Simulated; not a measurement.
# FeAs2 (Lollingite): a band-gap study from r2SCAN to G0W0 at the band limit

Aim: a best estimate of the quasiparticle gap of FeAs2 (Lollingite), with each correction and its cost laid out.

Calculated with an electronic-structure code; density functionals, hybrids, G0W0, plane waves, PAW.

**Experimental background.**

- Gap 0.2 eV: transport gap from activated resistivity above 200 K, current along a; electrical resistivity, Arrhenius fit; bulk crystal (single crystal grown by chemical vapor transport) (“Huge Thermoelectric Power Factor: FeSb2 versus FeAs2 and RuSb2”, 2009, arxiv:0910.0784).

This is a report of a sequence of runs, with most program output left out.

In doubt: one-shot GW on d or f shells is unsure (steps 6, 7, 8, 9), so the values of those runs are not to be relied on.

## Step 1: The starting structure

The structure is orthorhombic, space group Pnnm (No. 58). The conventional cell has a = 5.301 Å, b = 5.986 Å, c = 2.882 Å, α = 90.00°, β = 90.00°, γ = 90.00°. Nearest to Fe lie 6 As at 2.36 to 2.39 Å. Nearest to As lie 3 Fe at 2.36 to 2.39 Å and 1 As at 2.49 Å. Farther neighbours are not listed.

The cell and positions come from the Crystallography Open Database and are kept as given unless a step says otherwise.

## Step 2: r2SCAN bands

Levels along a band path, at the cheap level, show where the edges lie and whether the meshes to come will hold them.

This step: DFT, r2SCAN, plane waves, PAW; PAW set soft_1.

The input, input.yaml:

```yaml
crystal:
  lattice:
    - [5.3012, 0.0, 0.0]
    - [0.0, 5.9858, 0.0]
    - [0.0, 0.0, 2.8822]
  atoms:
    - { symbol: Fe, position: [0.0, 0.0, 0.0] }
    - { symbol: Fe, position: [0.5, 0.5, 0.5] }
    - { symbol: As, position: [0.1763, 0.3624, 0.0] }
    - { symbol: As, position: [0.8237, 0.6376, 0.0] }
    - { symbol: As, position: [0.6763, 0.1376, 0.5] }
    - { symbol: As, position: [0.3237, 0.8624, 0.5] }
kpoints:
  mp_grid: { grid: [4, 4, 8] }
  band_path:
    path:
      - [[0.0, 0.0, 0.0], [0.5, 0.0, 0.0], [0.5, 0.5, 0.0], [0.0, 0.5, 0.0], [0.0, 0.0, 0.0], [0.0, 0.0, 0.5], [0.5, 0.0, 0.5], [0.5, 0.5, 0.5], [0.0, 0.5, 0.5], [0.0, 0.0, 0.5]]
      - [[0.5, 0.0, 0.0], [0.5, 0.0, 0.5]]
      - [[0.0, 0.5, 0.0], [0.0, 0.5, 0.5]]
      - [[0.5, 0.5, 0.0], [0.5, 0.5, 0.5]]
    npoints: 10
hamiltonian:
  xc: r2scan
  pseudopotentials: { kind: paw, paw: { folder: soft_1 } }
scf:
  occupations: { method: fermi_dirac, width: 0.02 }
  n_extra_bands: 6
output:
  eigenvalues: true
  write_density: true
  write_potential: true
  elf: true
  volumetric_format: npy
```

On the command line:

```console
$ dft run input.yaml --threads 4 --pin off --max-ram 138240MiB --backend cuda --events-out ev --progress --plain --runs-dir out --devices 1 --max-vram 26GiB
```

It took 26 s on 1 × NVIDIA H100 80GB HBM3 (shared by 3 runs) with 4 threads of AMD EPYC 7R13 (Zen 3), shared host; peak memory 1.2 GiB.

This step gave:

* filled bands: 46
* gap: 0.5328 eV
* valence top at: k = (0.000, 0.500, 0.200)
* conduction bottom at: k = (0.000, 0.000, 0.250)
* least direct gap: 0.6931 eV

The gap is indirect, with the least direct gap 0.16 eV higher.

The electronic bands at the labelled points (eV, zero at the top of the highest nominally filled band):

```
    point  band 43  band 44  band 45  band 46  band 47  band 48  band 49  band 50
        Γ    -0.54    -0.26    -0.17    -0.06     1.98     2.75     4.58     5.12
  halfway    -0.58    -0.28    -0.25    -0.21     2.31     3.27     3.85     4.48
        X    -0.60    -0.60    -0.27    -0.27     3.56     3.56     4.02     4.02
  halfway    -0.87    -0.87    -0.24    -0.24     2.47     2.47     4.73     4.73
        S    -1.03    -1.03    -0.21    -0.21     1.76     1.76     4.72     4.72
  halfway    -0.56    -0.56    -0.25    -0.25     2.19     2.19     4.27     4.27
        Y    -0.31    -0.31    -0.22    -0.22     2.85     2.85     3.28     3.28
  halfway    -0.50    -0.28    -0.24    -0.12     2.13     3.05     3.08     4.30
        Γ    -0.54    -0.26    -0.17    -0.06     1.98     2.75     4.58     5.12
  halfway    -0.71    -0.66    -0.63    -0.19     0.53     1.33     2.02     2.63
        Z    -0.97    -0.97    -0.31    -0.31     0.88     0.88     2.34     2.34
  halfway    -1.04    -1.04    -0.35    -0.35     1.02     1.02     2.11     2.11
        U    -0.87    -0.87    -0.41    -0.41     1.19     1.19     2.05     2.05
  halfway    -0.78    -0.78    -0.23    -0.23     1.12     1.12     2.29     2.29
        R    -0.79    -0.79    -0.03    -0.03     0.97     0.97     2.87     2.87
  halfway    -0.81    -0.81    -0.44    -0.44     0.93     0.93     2.10     2.10
        T    -0.92    -0.92    -0.38    -0.38     0.88     0.88     1.25     1.25
  halfway    -1.07    -1.07    -0.49    -0.49     0.88     0.88     1.79     1.79
        Z    -0.97    -0.97    -0.31    -0.31     0.88     0.88     2.34     2.34
jump to X    -0.60    -0.60    -0.27    -0.27     3.56     3.56     4.02     4.02
  halfway    -0.76    -0.76    -0.44    -0.44     1.76     1.76     2.23     2.23
        U    -0.87    -0.87    -0.41    -0.41     1.19     1.19     2.05     2.05
jump to Y    -0.31    -0.31    -0.22    -0.22     2.85     2.85     3.28     3.28
  halfway    -0.96    -0.96    -0.02    -0.02     0.99     0.99     2.70     2.70
        T    -0.92    -0.92    -0.38    -0.38     0.88     0.88     1.25     1.25
jump to S    -1.03    -1.03    -0.21    -0.21     1.76     1.76     4.72     4.72
```

Electrostatic potential energy in the ab plane at fractional z = 0.000, with atoms of Fe and As within 0.2 Å of it. With pseudopotentials it is smooth inside the atoms' cores, unlike the true potential.

Values in eV, 16 rows by 15 columns, each cell a mean:
```
-32 -29  -7  12  15  15  16  16  17  17  17  16   8 -18 -32
-20  -9   7  14  14  14  15  16  17  17  17  16  13   1 -17
  8  12  14  15  14  14  15  16  17  16  15  12   9   8   7
 13  16  16  16  16  15  16  16  16  14   7   0   0   0   4
  8  15  17  17  17  17  17  17  16  11  -2   8  19  13  -2
  5  14  16  17  17  17  17  17  15   9  -2  18  25  23   1
  7  13  13  14  15  16  16  16  15  11  -2   9  20  14  -2
 10   5   0   1   7  14  15  15  15  14   6  -2  -2  -3   2
  3  -1   8   7  -2   7  14  15  16  16  15  12   9  10  12
 -2  11  24  23   7   1  13  16  17  17  17  16  16  15  12
 -1   9  24  22   5   1  14  17  17  17  17  17  17  16  13
  6   0   6   5  -2   8  15  17  17  16  16  16  17  17  15
 11   6   3   4   8  14  16  16  16  15  15  15  16  15  14
 -6   2  10  14  16  17  17  16  15  14  14  14  14   9  -2
-30 -23   1  14  17  17  17  16  16  15  15  14   9 -11 -28
-32 -31 -10  12  16  17  17  17  16  16  16  15   5 -23 -32
```
Columns run along a (5.3 Å; values clipped at the 3rd and 97th percentile), rows up along b (6.0 Å). Atoms in or near the plane, at fractional coordinates: Fe at (0.00, 0.00), As at (0.18, 0.36), As at (0.82, 0.64).

ELF in the ab plane at fractional z = 0.000, with atoms of Fe and As within 0.2 Å of it. It is the smooth field of the valence electrons, not physical close to the nuclei.

Ten even steps from '_' (0.05) to '@' (0.87), each cell a mean:
```
%%==..::==--..______..::..--**
--::..==++==::______..----....
::..::====--..______--**##**--
++::....::..______::++**##%%%%
**--____________::++**==::==##
**--..______....==****::__..++
##**------::::--==####--..::**
%%##********==--==**##**++**%%
%%**--==**##++==----++++++**##
##--____==##**--..........::**
##==....==**==::..________..++
####++++**++::______....__..==
++##%%##**--______..----::::::
..::==++==..____..::==++--..::
++::..::::______..--++==::..==
@@**::..--::______..----..--%%
```
Columns run along a (5.3 Å), rows up along b (6.0 Å). Atoms in or near the plane, at fractional coordinates: Fe at (0.00, 0.00), As at (0.18, 0.36), As at (0.82, 0.64).

## Step 3: r2SCAN+SOC

Spin-orbit coupling can split or shift the edges; a non-collinear run measures by how much.

This step: DFT, r2SCAN with spin-orbit coupling, plane waves, PAW; PAW set soft_1.

The input, input.yaml:

```yaml
crystal:
  lattice:
    - [5.3012, 0.0, 0.0]
    - [0.0, 5.9858, 0.0]
    - [0.0, 0.0, 2.8822]
  atoms:
    - { symbol: Fe, position: [0.0, 0.0, 0.0] }
    - { symbol: Fe, position: [0.5, 0.5, 0.5] }
    - { symbol: As, position: [0.1763, 0.3624, 0.0] }
    - { symbol: As, position: [0.8237, 0.6376, 0.0] }
    - { symbol: As, position: [0.6763, 0.1376, 0.5] }
    - { symbol: As, position: [0.3237, 0.8624, 0.5] }
kpoints:
  mp_grid: { grid: [4, 4, 8] }
  band_path:
    path:
      - [0.0, 0.0, 0.0]
      - [0.5, 0.0, 0.0]
      - [0.5, 0.5, 0.0]
      - [0.0, 0.5, 0.0]
      - [0.0, 0.0, 0.5]
      - [0.5, 0.0, 0.5]
      - [0.5, 0.5, 0.5]
      - [0.0, 0.5, 0.5]
      - [0.0, 0.5, 0.2]
      - [0.0, 0.0, 0.25]
      - [0.0, 0.25, 0.25]
    npoints: 1
hamiltonian:
  xc: r2scan
  pseudopotentials: { kind: paw_fr, paw: { folder: soft_1 } }
scf:
  occupations: { method: fermi_dirac, width: 0.02 }
  n_extra_bands: 12
magnetization:
  noncollinear: true
  spin_orbit: true
output:
  eigenvalues: true
```

The job ended after 11 s (1 × NVIDIA H100 80GB HBM3 (shared by 3 runs) with 4 threads; peak memory 1.2 GiB; 27 s of CPU time).

This step gave:

```yaml
gap: 0.5209 eV
valence_top_at: k = (0.000, 0.500, 0.200)
conduction_bottom_at: k = (0.000, 0.000, 0.250)
least_direct_gap: 0.6917 eV
```

The gap stands −0.01 eV against r2SCAN.

## Step 4: HSE06

HSE06 mixes in a quarter of exact exchange at short range. Exchange couples all pairs of k points, which makes a full band path dear, so levels are read on the mesh and at chosen points.

This step: DFT, HSE06, plane waves, PAW; PAW set soft_1.

input.yaml, the sections that differ from step 3:

```yaml
kpoints:
  mp_grid: { grid: [4, 4, 6] }
  band_path:
    path:
      - [0.0, 0.0, 0.0]
      - [0.5, 0.0, 0.0]
      - [0.5, 0.5, 0.0]
      - [0.0, 0.5, 0.0]
      - [0.0, 0.0, 0.5]
      - [0.5, 0.0, 0.5]
      - [0.5, 0.5, 0.5]
      - [0.0, 0.5, 0.5]
      - [0.0, 0.5, 0.2]
      - [0.0, 0.0, 0.25]
      - [0.0, 0.25, 0.25]
    npoints: 1
hamiltonian:
  xc: hse06
  pseudopotentials: { kind: paw, paw: { folder: soft_1 } }
scf:
  occupations: { method: fixed }
  n_extra_bands: 6
# crystal, output: as in step 3
# magnetization: removed
```

It took 39 s on 1 × NVIDIA H100 80GB HBM3 (shared by 3 runs) with 4 threads; peak memory 1.8 GiB; 94 s of CPU time.

Numbers from this step:

* gap: 1.336 eV
* valence top at: R
* conduction bottom at: k = (0.000, 0.000, 0.250)
* least direct gap: 1.707 eV

The gap stands +0.80 eV against r2SCAN, and the valence top moves to (0.500, 0.500, 0.500).

## Step 5: HSE06+SOC

This step: DFT, HSE06 with spin-orbit coupling, plane waves, PAW; PAW set soft_1.

Changes to input.yaml since step 4:

```diff
@@ -30,6 +30,9 @@
   xc: hse06
-  pseudopotentials: { kind: paw, paw: { folder: soft_1 } }
+  pseudopotentials: { kind: paw_fr, paw: { folder: soft_1 } }
 scf:
-  occupations: { method: fixed }
-  n_extra_bands: 6
+  occupations: { method: fermi_dirac, width: 0.02 }
+  n_extra_bands: 12
+magnetization:
+  noncollinear: true
+  spin_orbit: true
 output:
```

The job ended after 4.8 min (1 × NVIDIA H100 80GB HBM3 (shared by 3 runs) with 4 threads; peak memory 3.9 GiB).

This step gave:

```
gap                  : 1.344 eV
valence top at       : R
conduction bottom at : k = (0.000, 0.000, 0.250)
least direct gap     : 1.705 eV
```

The gap stands +0.01 eV against HSE06.

## Step 6: G0W0, 4×4×6 mesh, 239 empty bands, screening to 110 eV, hard PAW files

G0W0 replaces the xc potential by the self-energy, built once from these orbitals. Only a window of levels is corrected, while the sums run over the empty bands that the input names. This step takes hard PAW files.

This step: G0W0 on r2SCAN, plane waves, PAW.

The input, input.yaml:

```yaml
crystal:
  lattice:
    - [5.3012, 0.0, 0.0]
    - [0.0, 5.9858, 0.0]
    - [0.0, 0.0, 2.8822]
  atoms:
    - { symbol: Fe, position: [0.0, 0.0, 0.0] }
    - { symbol: Fe, position: [0.5, 0.5, 0.5] }
    - { symbol: As, position: [0.1763, 0.3624, 0.0] }
    - { symbol: As, position: [0.8237, 0.6376, 0.0] }
    - { symbol: As, position: [0.6763, 0.1376, 0.5] }
    - { symbol: As, position: [0.3237, 0.8624, 0.5] }
kpoints:
  mp_grid: { grid: [4, 4, 6] }
hamiltonian:
  xc: r2scan
  pseudopotentials: { kind: paw, source: dft }
scf:
  occupations: { method: fixed }
gw:
  n_empty_bands: 239
  ecut_chi: 110.0
  qp_bands: [v2, c2]
  qp_kpoints: band_edges
  screening: { model: contour_deformation }
```

It took 2.1 min on 1 × NVIDIA H100 80GB HBM3 (shared by 3 runs) with 4 threads; peak memory 3.2 GiB.

This step gave:

| Property | Result |
| --- | --- |
| bands summed | 285 |
| RPA ε∞ on this mesh (eigenvalues) | 20.41, 20.97, 24.14 |
| plane waves in the screening matrix | 243 |
| G0W0 gap on the mesh | 0.5620 eV |
| k of the valence top | 0, 0.25, 0.1667 |
| k of the conduction bottom | 0, 0, 0.1667 |
| starting gap on the mesh | 0.5980 eV |
| least direct G0W0 gap on the computed points | 0.7225 eV |

The gap on the mesh goes from 0.60 eV to 0.56 eV, a correction of −0.04 eV, though a band edge has moved to another state. The start differs from the 0.53 eV found before because this mesh misses an edge (the files differ too).

## Step 7: G0W0, 4×4×6 mesh, 543 empty bands, screening to 190 eV, hard PAW files

Bands and screening cutoff are moved together, since each hides the error of the other.

Changes to input.yaml since step 6:

```diff
@@ -20,4 +20,4 @@
 gw:
-  n_empty_bands: 239
-  ecut_chi: 110.0
+  n_empty_bands: 543
+  ecut_chi: 190.0
   qp_bands: [v2, c2]
```

The job ended after 4.1 min (1 × NVIDIA H100 80GB HBM3 (shared by 3 runs) with 4 threads; peak memory 5.9 GiB; 8 min of CPU time).

Numbers from this step:

- bands summed: 589
- RPA ε∞ on this mesh (eigenvalues): 20.28, 20.92, 24.06
- plane waves in the screening matrix: 549
- G0W0 gap on the mesh: 0.5470 eV
- k of the valence top: 0, 0.25, 0.1667
- k of the conduction bottom: 0, 0, 0.1667
- starting gap on the mesh: 0.5980 eV
- least direct G0W0 gap on the computed points: 0.7270 eV

Against the run with 4×4×6 mesh, 239 empty bands, screening to 110 eV, hard PAW files, the gap moves by −0.015 eV.

## Step 8: G0W0, 4×4×6 mesh, 921 empty bands, screening to 270 eV, hard PAW files

Changes to input.yaml since step 7:

```diff
@@ -20,4 +20,4 @@
 gw:
-  n_empty_bands: 543
-  ecut_chi: 190.0
+  n_empty_bands: 921
+  ecut_chi: 270.0
   qp_bands: [v2, c2]
```

Wall time 7.3 min (1 × NVIDIA H100 80GB HBM3 (shared by 3 runs) with 4 threads); peak memory 11 GiB; 15 min of CPU time.

This step gave:

```yaml
bands_summed: 967
rpa_eps_infinity_on_this_mesh_eigenvalues: 20.26, 20.90, 24.04
plane_waves_in_the_screening_matrix: 905
q_points_in_the_mesh: 96
g0w0_gap_on_the_mesh: 0.5661 eV
k_of_the_valence_top: 0, 0.25, 0.1667
k_of_the_conduction_bottom: 0, 0, 0.1667
starting_gap_on_the_mesh: 0.5980 eV
z_at_the_valence_top: 0.6511
z_at_the_conduction_bottom: 0.6958
least_direct_g0w0_gap_on_the_computed_points: 0.7468 eV
```

Against the run with 4×4×6 mesh, 543 empty bands, screening to 190 eV, hard PAW files, the gap moves by +0.019 eV.

Limits: finite bands, cutoff and mesh; no spin polarisation; d states lean on the start; no spin-orbit coupling; coarse k mesh. v1 is the top filled band, c1 the lowest empty one. Levels before and after the correction, in eV, zero at the valence-band top of each column:

```csv
,conduction bottom,valence top
Kohn-Sham,0.60,0.00
G0W0,0.57,0.00
```

```
                       level  occupation  energy (eV)
Kohn-Sham     (0 0 0.167) v2           2       -0.391
Kohn-Sham     (0 0 0.167) v1           2       -0.155
Kohn-Sham     (0 0 0.167) c1           0        0.832
Kohn-Sham     (0 0 0.167) c2           0        2.041
Kohn-Sham  (0 0.25 0.167) v2           2       -0.307
Kohn-Sham  (0 0.25 0.167) v1           2       -0.030
Kohn-Sham  (0 0.25 0.167) c1           0        1.059
Kohn-Sham  (0 0.25 0.167) c2           0        2.166
     G0W0     (0 0 0.167) v2           2       -0.267
     G0W0     (0 0 0.167) v1           2       -0.181
     G0W0     (0 0 0.167) c1           0        0.566
     G0W0     (0 0 0.167) c2           0        1.968
     G0W0  (0 0.25 0.167) v2           2       -0.524
     G0W0  (0 0.25 0.167) v1           2        0.000
     G0W0  (0 0.25 0.167) c1           0        0.795
     G0W0  (0 0.25 0.167) c2           0        1.716
```

How the two edges are built up, in eV (the quasiparticle level is the starting level plus Σx plus Σc less Vxc):

```
      run               edge  start      Σx     Σc     Vxc     Z     QP
285 bands        valence top  14.25  -33.02   4.73  -29.15  0.66  15.12
285 bands  conduction bottom  15.12  -19.38  -3.21  -23.15  0.71  15.68
589 bands        valence top  14.25  -33.02   4.52  -29.15  0.66  14.90
589 bands  conduction bottom  15.12  -19.38  -3.44  -23.15  0.70  15.45
967 bands        valence top  14.25  -33.02   4.40  -29.15  0.65  14.78
967 bands  conduction bottom  15.12  -19.38  -3.54  -23.15  0.70  15.35
```

 Where G0W0 reorders the edges (285 bands, 589 bands and 967 bands), the two states listed lie further apart at the start than the starting gap.

## Step 9: G0W0@r2SCAN, 6×4×10 mesh, 239 empty bands, screening to 110 eV, hard PAW files

A second mesh at equal bands and cutoff isolates the sampling error. Bands and cutoff differ from the step before, so it is read against an earlier run that matches them.

Changes to input.yaml since step 8:

```diff
@@ -13,3 +13,3 @@
 kpoints:
-  mp_grid: { grid: [4, 4, 6] }
+  mp_grid: { grid: [6, 4, 10] }
 hamiltonian:
@@ -20,4 +20,4 @@
 gw:
-  n_empty_bands: 921
-  ecut_chi: 270.0
+  n_empty_bands: 239
+  ecut_chi: 110.0
   qp_bands: [v2, c2]
```

The job ended after 7 min (1 × NVIDIA H100 80GB HBM3 (shared by 3 runs) with 4 threads; peak memory 5 GiB).

This step gave:

```
bands summed                                 : 285
RPA ε∞ on this mesh (eigenvalues)            : 19.35, 20.92, 24.03
plane waves in the screening matrix          : 243
G0W0 gap on the mesh                         : 0.4957 eV
k of the valence top                         : 0, 0.25, 0.2
k of the conduction bottom                   : 0, 0, 0.2
starting gap on the mesh                     : 0.5495 eV
least direct G0W0 gap on the computed points : 0.6596 eV
```

Against the run with 4×4×6 mesh, 239 empty bands, screening to 110 eV, hard PAW files, the gap moves by −0.07 eV, while the start moved by −0.05 eV. A band edge is found at another k point on this mesh.

[end of part 1 of 2]

[Paths, hosts, dates, memory and timing lines, banners, echoed tables and standing remarks are left out of the program output.]

[Logs are printed without paths, hosts, clocks, repeated set-up lines and the standing remarks that a program may print on its own settings, such as how far it seeks lower states.]

[Runs of the session that timed out or met a known fault of the program may be left out.]

[Cells called generated may have been cut or substituted from an entry of the Crystallography Open Database or the Materials Project.]

[Hosts, paths, dates, database ids (printed as entryN), source tags and the programs' standing remarks are cut or masked in the printed files.]
